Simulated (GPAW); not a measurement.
# CuCl (R3m): G0W0 with GPAW, start to end, part 2 of 2

Wanted: ground state, empty states, screening and self-energy for CuCl (R3m).

GPAW 26.7.0; LDA and many-body steps on it, plane waves. Known limits of the many-body steps: not at the basis limit; d shell near the gap, gap tends to lie low; coarse k mesh.

So far. Step 3 (Bands along the symmetry lines): The gap is 0.411 eV, as in the run before at this level. Step 4 (Empty states on the mesh, 4×4×4 mesh, 260 bands): On this mesh the gap is 0.411 eV.

## Step 5: Screening and self-energy, 4×4×4 mesh, 116 bands, screening to 120 eV

Now the one-shot GW correction: screening in the RPA, then the self-energy of the levels asked for.

This step: G0W0 on LDA, plane waves, PAW.

run.py

```python
import json
import numpy as np
from gpaw.mpi import world
from gpaw.response.g0w0 import G0W0

gw = G0W0('full.gpw',
    filename='gw',
    kpts=[0],
    bands=(7, 11),
    ecut=120,
    nbands=116,
    integrate_gamma='WS',
    ppa=True)
gw.calculate()
res = {mode: {k: v for k, v in r.items() if k != 'sigma_eskwn'}
       for mode, r in gw.all_results.items()}

if world.rank == 0:
    with open('result.json', 'w') as f:
        json.dump(res, f, default=lambda x: x.tolist())
```

Launch:

```sh
> mpirun -n 4 gpaw python run.py
```

Numbers of over 12 decimals in the logs are rounded to 6 here.

Output:

```text
Using integrator: PointIntegrator
FrequencyGridDescriptor(from 0.000+0.000j to 0.000+27.211j eV, 2 points)
Nonperiodic BCs:  [False False False]
Using integrator: PointIntegrator
FrequencyGridDescriptor(from 0.000+0.000j to 0.000+27.211j eV, 2 points)
Nonperiodic BCs:  [False False False]
  ___  _ _ _
 |   || | | |
 | | || | | |
 |__ ||_____|
 |___|

BZ k-points: Symmetries present (total): 6

  [... matrices ...]
64 k-points: 4 x 4 x 4 Monkhorst-Pack grid + [1/8,1/8,1/8]
13 k-points in the irreducible part of the Brillouin zone
       k-points in crystal coordinates                weights
   0:     0.00000000    0.00000000    0.00000000          1/64
   1:     0.25000000    0.00000000   -0.25000000          6/64
   2:     0.25000000    0.00000000    0.00000000          6/64
   3:     0.25000000    0.25000000   -0.25000000          6/64
   4:     0.25000000    0.25000000    0.00000000          6/64
   5:     0.25000000    0.25000000    0.25000000          2/64
   6:     0.50000000    0.00000000    0.00000000          3/64
   7:     0.50000000    0.25000000   -0.25000000          6/64
   8:     0.50000000    0.25000000    0.00000000         12/64
   9:     0.50000000    0.25000000    0.25000000          6/64
          ...
  12:     0.50000000    0.50000000    0.50000000          1/64

Distributing spins, k-points and bands (1 x 1 x 4) over 4 processes
Number of blocks: 1

Quasi particle states:
k-points (IBZ indices): [0]
Band range: (7, 11)
  [... matrices ...]
Computational parameters:
Plane wave cut-off: 120 eV
Number of bands: 116
Coulomb cutoff: None
Broadening: 0.1 eV

fxc modes: GW
Kernel: RPA
Using Godby-Needs plasmon-pole approximation:
  Fitting energy: i*E0, E0 = 1.000 Hartree
Summing all q:

Calculating screened Coulomb potential
No Coulomb truncation
FrequencyGridDescriptor(from 0.000+0.000j to 0.000+27.211j eV, 2 points)
Removing empty qpoint cache files...

Calculating chi0 body with:
    Ground state adapter containing:
    Number of spins: 1
    Number of kpoints: 64
    Number of irreducible kpoints: 13
    Number of completely occupied states: 9
    Number of partially occupied states: 9
    Occupied states memory: 1.8984375 M / cpu

    Linear response parametrization:
    q_c: [0.0, 0.0, 0.0]
    Number of frequency points: 2
    Planewave cutoff: 120.0
    Number of bands: 116
    Number of planewaves: 113
    Broadening (eta): 1e-06
    comm.size: 4
    kncomm.size: 4
    blockcomm.size: 1

    Memory estimate of potentially large arrays:
        chi0_wGG: 0.389679 M / cpu
Integrating chi0 body.

Symmetries of q_c:
    Direct symmetries (Uq -> q): 6
    Indirect symmetries (TUq -> q): 6
In total 12 allowed symmetries.

  [... matrices ...]
13 groups of equivalent kpoints. 79.6875% reduction.

Integral kind: response function
Integrating chi0 head and wings.

Symmetries of q_c:
    Direct symmetries (Uq -> q): 6
    Indirect symmetries (TUq -> q): 6
In total 12 allowed symmetries.

  [... matrices ...]
13 groups of equivalent kpoints. 79.6875% reduction.

Integral kind: response function wings

Calculating chi0 body with:
    Ground state adapter containing:
    Number of spins: 1
    Number of kpoints: 64
    Number of irreducible kpoints: 13
    Number of completely occupied states: 9
    Number of partially occupied states: 9
    Occupied states memory: 1.8984375 M / cpu

    Linear response parametrization:
[... the further q-points ...]

Results:
f:      Occupation numbers
eps:     KS-eigenvalues [eV]
vxc:     KS vxc [eV]
exx:     Exact exchange [eV]
sigma:   Self-energies [eV]
dsigma:  Self-energy derivatives
Z:       Renormalization factors
qp:      QP-energies [eV]

k-point 0 (0): (0.000, 0.000, 0.000)                GW
band       f     eps     vxc     exx   sigma  dsigma       Z      qp
                                                                   GW
   7   1.000   4.056 -34.290 -41.705   6.767  -0.376   0.727   3.585
   8   1.000   4.056 -34.290 -41.705   6.767  -0.376   0.727   3.585
   9   0.000   4.468 -13.107  -8.430  -3.896  -0.241   0.806   5.097
  10   0.000  10.532 -12.266  -6.567  -4.612  -0.247   0.802  11.404
```

The job ended after 30 s (4 MPI ranks of Arm Neoverse V2, shared host; peak memory 1.2 GiB; 2 min of CPU time).

Numbers from this step:

| Quantity | Value |
| --- | --- |
| G0W0 gap on the points computed | 1.511 eV |
| least direct G0W0 gap on the computed points | 1.511 eV |
| Z at the valence top | 0.7268 |
| Z at the conduction bottom | 0.8058 |
| starting gap on the mesh | 0.4114 eV |
| k of the valence top | 0, 0, 0 |
| k of the conduction bottom | 0, 0, 0 |

The gap on the mesh goes from 0.41 eV to 1.51 eV, a correction of +1.10 eV.

Limits: finite bands, cutoff and mesh; d shell near the gap, gap tends to lie low; coarse k mesh. v1 is the top filled band, c1 the lowest empty one. The levels before and after the correction (eV, zero at the valence-band top of each column):

|  | conduction bottom | valence top |
| --- | --- | --- |
| Kohn-Sham | 0.41 | 0.00 |
| G0W0 | 1.51 | 0.00 |

|  | level | energy (eV) |
| --- | --- | --- |
| Kohn-Sham | Γ v2-v1 | 0.000 |
| Kohn-Sham | Γ c1 | 0.411 |
| Kohn-Sham | Γ c2 | 6.476 |
| G0W0 | Γ v2-v1 | 0.000 |
| G0W0 | Γ c1 | 1.511 |
| G0W0 | Γ c2 | 7.819 |

## Step 6: Where the time went

Times are wall times on 4 MPI ranks of Arm Neoverse V2, shared host, good to a factor of about two.

| step | time | share | memory (GiB) |
| --- | --- | --- | --- |
| ground state | 7.5 s | 13 % | 0.67 |
| bands along the symmetry lines | 6.8 s | 12 % | 0.71 |
| empty states on the mesh | 12 s | 21 % | 1.3 |
| screening and self-energy | 30 s | 54 % | 1.2 |

## Step 7: Results

```yaml
lda_gap: 0.41 eV, direct
g0w0_gap_on_the_mesh: 1.51 eV
gw_settings: 4×4×4 mesh, 116 bands, screening to 120 eV, Godby-Needs plasmon pole
known_limits: not at the basis limit; d shell near the gap, gap tends to lie low; coarse k mesh
```

What this shows: G0W0 moves the gap on the mesh from 0.41 eV to 1.51 eV (+1.10 eV), with Z of 0.73 and 0.81 at the edges. Only 1 of the mesh's irreducible points was corrected, so a valley elsewhere could overtake. The dearest step here is «screening and self-energy». Bands and cutoff are finite, so the gap is not at the basis limit. The miss can reach some tenths of an eV and take either sign; the mesh is an error of its own. These stock PAW sets were not made for GW. In the G0W0 run levels were corrected at 1 k point alone, so a gap called «on the mesh» is the least over those, and an edge elsewhere would be missed. The 4×4×4 mesh is coarse for this cell, which bears on the long-range parts of exchange and screening. A d shell, filled or nearly so, lies near the gap. One-shot GW converges very slowly in bands there, not always from below, and on a semilocal start the gap tends to come out low; starts rich in exact exchange can overshoot instead.

[Paths, hosts, dates, memory and timing lines, banners, echoed tables and standing remarks are left out of the program output.]

[Logs are printed without paths, hosts, clocks, repeated set-up lines and the standing remarks that a program may print on its own settings, such as how far it seeks lower states.]

[Runs of the session that timed out or met a known fault of the program may be left out.]

[Hosts, paths, dates, database ids (printed as entryN), source tags and the programs' standing remarks are cut or masked in the printed files.]
